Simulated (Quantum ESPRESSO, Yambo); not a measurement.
# PbS (Galena): G0W0 with Yambo, start to end, part 3 of 3

Aim: the G0W0 gap of PbS (Galena) on PBE, step by step.

Quantum ESPRESSO 7.5 and Yambo 5.3.0; PBE and many-body steps on it, plane waves. Known limits of the many-body steps: not at the basis limit; model gap, bands may invert with spin-orbit coupling; no spin-orbit coupling; coarse k mesh.

So far. Step 3 (Bands along the symmetry lines): The gap is 0.368 eV, as in the run before at this level. Step 4 (Empty states on the mesh, 4×4×4 mesh, 629 bands): On this mesh the gap is 0.368 eV.

The database entry behind the starting cell differs from later determinations by our own check (about 0.1 % short), so it need not match the best structure at ambient conditions.

## (6) Screening and self-energy, 4×4×4 mesh, 265 bands, screening to 231.3 eV

Now the one-shot GW correction: screening in the RPA, then the self-energy of the levels asked for.

This step: G0W0 on PBE, plane waves, norm-conserving pseudopotentials.

The input, gw2.in:

```
HF_and_locXC
gw0
dyson
ppa
em1d
rim_cut
RandQpts= 1000000
RandGvec= 1 RL
EXXRLvcs= 76 Ry
VXCRLvcs= 304 Ry
Chimod= "HARTREE"
% BndsRnXp
 1 | 265 |
%
NGsBlkXp= 17 Ry
% LongDrXp
 1 | 1 | 1 |
%
% GbndRnge
 1 | 265 |
%
DysSolver= "n"
ExtendOut
PPAPntXp= 27.21138 eV
% QPkrange
 3 | 3 | 13 | 16 |
 1 | 1 | 13 | 16 |
%
```

Run with:

```sh
> OMP_NUM_THREADS=1 mpirun -n 4 yambo -F gw2.in -J gw2 -C gw2 > gw2.log
```

Output:

```text
 Yambo, version 5.3.0

 [02] CORE Variables Setup
 =========================

  [... cell, symmetries and grids as in the set-up ...]

  [02.05] Energies & Occupations
  ==============================

  [X] === General ===
  [X] Electronic Temperature                        :  0.000000  0.000000 [eV K]
  [X] Bosonic    Temperature                        :  0.000000  0.000000 [eV K]
  [X] Finite Temperature mode                       : no
  [X] El. density                                   :  0.53669E+24 [cm-3]
  [X] Fermi Level                                   :  9.908065 [eV]

  [X] === Gaps and Widths ===
  [X] Conduction Band Min                           :  0.368214 [eV]
  [X] Valence Band Max                              :  0.000000 [eV]
  [X] Filled Bands                                  :  14
  [X] Empty Bands                                   :    15   629
  [X] Direct Gap                                    :  0.368214 [eV]
  [X] Direct Gap localized at k                     :  3
  [X] Indirect Gap                                  :  0.368214 [eV]
  [X] Indirect Gap between kpts                     :  3  3
  [X] Last valence band width                       :  3.438853 [eV]
  [X] 1st conduction band width                     :  4.848504 [eV]

 [03] Transferred momenta grid and indexing
 ==========================================

 IBZ Q-points                                      :   8
 BZ  Q-points                                      :   64

 K/Q-points units:
 rlu = crystal or reduced units; cc = cartesian coordinates; iku = interal k-units

 Q [1]          [rlu]:  0.000000  0.000000  0.000000
 Q [2]          [rlu]:  0.43103E-17  0.43103E-17  0.25000
 Q [3]          [rlu]: -0.86205E-17 -0.86205E-17 -0.50000
 Q [4]          [rlu]: -0.33043E-16  0.25000      0.25000
 Q [5]          [rlu]: -0.18562E-16  0.25000      0.50000
 Q [6]          [rlu]: -0.86205E-17  0.25000     -0.25000
 Q [7]          [rlu]:  0.66086E-16 -0.50000     -0.50000
 Q [8]          [rlu]:  0.250000 -0.500000 -0.250000

 [04] Coloumb potential Random Integration (RIM)
 ===============================================

  [04.01] RIM initialization
  ==========================

  * Diagonal components only detected *

  8 x (sBL volume)        :  0.088068 [a.u.]
  sBZ random points       :  1000000
  Points outside the sBZ  :   7987327
  RL volume               :  0.704546 [a.u.]
  Integrated volume       :  0.705664 [a.u.]

  [04.02] RIM integrals
  =====================

  Gamma point sphere radius             :  0.080703 [a.u.]
  Points outside the sphere             :   799513
  [Int_sBZ(q=0) 1/q^2]*(Vol_sBZ)^(-1/3) =:  7.764325
                                 should be <:  7.795600

  Summary of Coulomb integrals for non-metallic bands |Q|[au] RIM/Bare

  Q [1] 0.100000E-4 0.995988 * Q [2] 0.242726 1.066424
  Q [4] 0.280276 1.065091 * Q [6] 0.396371 1.027349
  Q [5] 0.464786 1.020660 * Q [3] 0.485453 1.018022
  Q [7] 0.560553 1.014689 * Q [8] 0.626717 1.011752

 [WARNING] [Xp] User bands 1-265 break level degeneracy

 [05] Dipoles
 ============

  [05.01] Setup: observables and procedures
  =========================================

 [06] Dynamic Dielectric Matrix (PPA)
 ====================================

 [WR./gw2//ndb.pp]---------------------------------------------------------------
  Brillouin Zone Q/K grids (IBZ/BZ)                :    8   64    8   64
  RL vectors                                       :   4909 [WF]
  Coulomb cutoff potential                         : none
  Electronic Temperature                           :  0.000000 [K]
  Bosonic    Temperature                           :  0.000000 [K]
  PPA    diel. fun.  energies                      : Perdew, Burke & Ernzerhof(X)+Perdew, Burke & Ernzerhof(C)
  wavefunctions                                    : Perdew, Burke & Ernzerhof(X)+Perdew, Burke & Ernzerhof(C)
  Global Gauge                                     : length
  X matrix size                                    :   459
  X band range                                     :    1  265
  X e/h energy range                               : -1.000000 -1.000000 [eV]
  X Time ordering                                  : R
  X Hxc Kernel                                     : HARTREE
  X Drude frequency                                :  0.000000  0.000000
  X poles                                          :  100.0000 [o/o]
  RL vectors in the sum                            :   4909
  [r,Vnl] included                                 : yes
  Field direction                                  :  0.577350E-5  0.577350E-5  0.577350E-5
  BZ energy Double Grid                            : no
  BZ energy DbGd points                            : 0
  BZ Q point size factor                           : -1.000000
  X Optical Averaged directions                    : none

 [07] Local Exchange-Correlation + Non-Local Fock
 ================================================

 [VXC] Plane waves :  31283
 [EXS] Plane waves :   3943

 QP @ state[ 1 ] K range:  1  1
 QP @ state[ 1 ] b range:  13  16
 QP @ state[ 2 ] K range:  3  3
 QP @ state[ 2 ] b range:  13  16

 [xc] Functional : Perdew, Burke & Ernzerhof(X)+Perdew, Burke & Ernzerhof(C)
 [xc] LIBXC used to calculate xc functional
  PP Number of Atomic Species                      :  2
  NLCC RL compoments                               :  31283
  PP Number of Atomic Species                      :  2
  NLCC RL compoments                               :  31283

 [xc] E_xc :  -18.16916 [Ha]
      E_xc :  -36.33832 [Ry]

  Local XC kind (lXC) : Perdew, Burke & Ernzerhof(X)+Perdew, Burke & Ernzerhof(C)
  Non-Local XC kind (nlXC) : Hartree-Fock

  Corrections @ K [1] :  [eV]
 <13|nlXC|13> = -15.59522  0.73236E-17 <13|lXC|13> = -12.64450  0.000000
 <14|nlXC|14> = -15.59521  0.11818E-16 <14|lXC|14> = -12.64450  0.000000
 <15|nlXC|15> = -7.033308 -0.96758E-18 <15|lXC|15> = -12.02605  0.000000
 <16|nlXC|16> = -7.033277 -0.13481E-17 <16|lXC|16> = -12.02605  0.000000

  Corrections @ K [3] :  [eV]
 <13|nlXC|13> = -15.82663  0.13984E-16 <13|lXC|13> = -13.03233  0.18882E-15
 <14|nlXC|14> = -15.17322  0.51255E-17 <14|lXC|14> = -13.95007  0.000000
 <15|nlXC|15> = -6.682052  0.72620E-17 <15|lXC|15> = -9.983040 -0.94408E-16
 <16|nlXC|16> = -7.286844  0.26102E-18 <16|lXC|16> = -10.96201  0.94408E-16

 [08] Dyson equation: Newton solver
 ==================================

  [08.01] G0W0 (W PPA)
  ====================

  [  GW  ] Bands range     :    1  265
  [GW/PPA] G damping       :  0.100000 [eV]

  QP @ state[ 1 ] K range:  1  1
  QP @ state[ 1 ] b range:  13  16
  QP @ state[ 2 ] K range:  3  3
  QP @ state[ 2 ] b range:  13  16

   Sc/G bands                                       :    1  265
   Sc/G damping                                     :  0.100000 ev
   Sc bands terminator                              : no
   Sx RL components                                 :   3943

   QP @ state[ 1 ] K range                          :  1  1
   QP @ state[ 1 ] b range                          :  13  16
   QP @ state[ 2 ] K range                          :  3  3
   QP @ state[ 2 ] b range                          :  13  16
   GF energies kind                                 : Perdew, Burke & Ernzerhof(X)+Perdew, Burke & Ernzerhof(C)
   GF WF`s kind                                     : Perdew, Burke & Ernzerhof(X)+Perdew, Burke & Ernzerhof(C)
   Xs energies kind                                 : Perdew, Burke & Ernzerhof(X)+Perdew, Burke & Ernzerhof(C)
   Xs WF`s kind                                     : Perdew, Burke & Ernzerhof(X)+Perdew, Burke & Ernzerhof(C)

 [11] Game Over & Game summary
```

Numbers from this step:

```
G0W0 gap on the points computed              : 0.6850 eV
starting gap on the mesh                     : 0.3682 eV
k of the valence top                         : 0, 0, -0.5
k of the conduction bottom                   : 0, 0, -0.5
least direct G0W0 gap on the computed points : 0.6850 eV
Z at the valence top                         : 0.7842
Z at the conduction bottom                   : 0.8078
```

The gap on the mesh goes from 0.37 eV to 0.68 eV, a correction of +0.32 eV.

Limits: finite bands, cutoff and mesh; model gap, bands may invert with spin-orbit coupling; no spin-orbit coupling; coarse k mesh. v1 is the top filled band, c1 the lowest empty one. Levels before and after the correction, in eV, zero at the valence-band top of each column:

```
           conduction bottom  valence top
Kohn-Sham               0.37         0.00
     G0W0               0.68         0.00
```

```
                   level  energy (eV)
Kohn-Sham  (0 0 -0.5) v2       -1.781
Kohn-Sham  (0 0 -0.5) v1        0.000
Kohn-Sham  (0 0 -0.5) c1        0.368
Kohn-Sham  (0 0 -0.5) c2        1.964
     G0W0  (0 0 -0.5) v2       -2.005
     G0W0  (0 0 -0.5) v1        0.000
     G0W0  (0 0 -0.5) c1        0.685
     G0W0  (0 0 -0.5) c2        2.457
```

## (7) Where the time went

Times are wall times on the hardware named with each run, good to a factor of about two.

```
                          step    time  memory (GiB)
                  ground state   8.5 s           0.3
bands along the symmetry lines   7.5 s          0.26
      empty states on the mesh    92 s           1.3
```

## (8) Outcome

```
PBE gap              : 0.37 eV, direct
G0W0 gap on the mesh : 0.68 eV
GW settings          : 4×4×4 mesh, 265 bands, screening to 231.3 eV, Godby-Needs plasmon pole
known limits         : not at the basis limit; model gap, bands may invert with spin-orbit coupling; no spin-orbit coupling; coarse k mesh
```

G0W0 moves the gap on the mesh from 0.37 eV to 0.68 eV (+0.32 eV), with Z of 0.78 and 0.81 at the edges. Only 2 of the mesh's irreducible points were corrected, so a valley elsewhere could overtake. The dearest step here is «screening and self-energy». Bands and cutoff are finite, so the gap is not at the basis limit. The miss can reach some tenths of an eV and take either sign; the mesh is an error of its own. In the G0W0 run levels were corrected at 2 k points alone, so a gap called «on the mesh» is the least over those, and an edge elsewhere would be missed. The 4×4×4 mesh is coarse for this cell, which bears on the long-range parts of exchange and screening. Where an edge is built on 6p states of lead, bismuth or thallium, scalar-relativistic gaps usually stand too wide, by a few tenths to over one eV. With atoms this heavy and so narrow a gap, spin-orbit coupling can invert the bands. These scalar-relativistic gaps are then model values, not to be set against experiment, and a spin-orbit change taken from DFT can't simply be added.

[Paths, hosts, dates, memory and timing lines, banners, echoed tables and standing remarks are left out of the program output.]

[Logs are printed without paths, hosts, clocks, repeated set-up lines and the standing remarks that a program may print on its own settings, such as how far it seeks lower states.]

[Runs of the session that timed out or met a known fault of the program may be left out.]

[Hosts, paths, dates, database ids (printed as entryN), source tags and the programs' standing remarks are cut or masked in the printed files.]
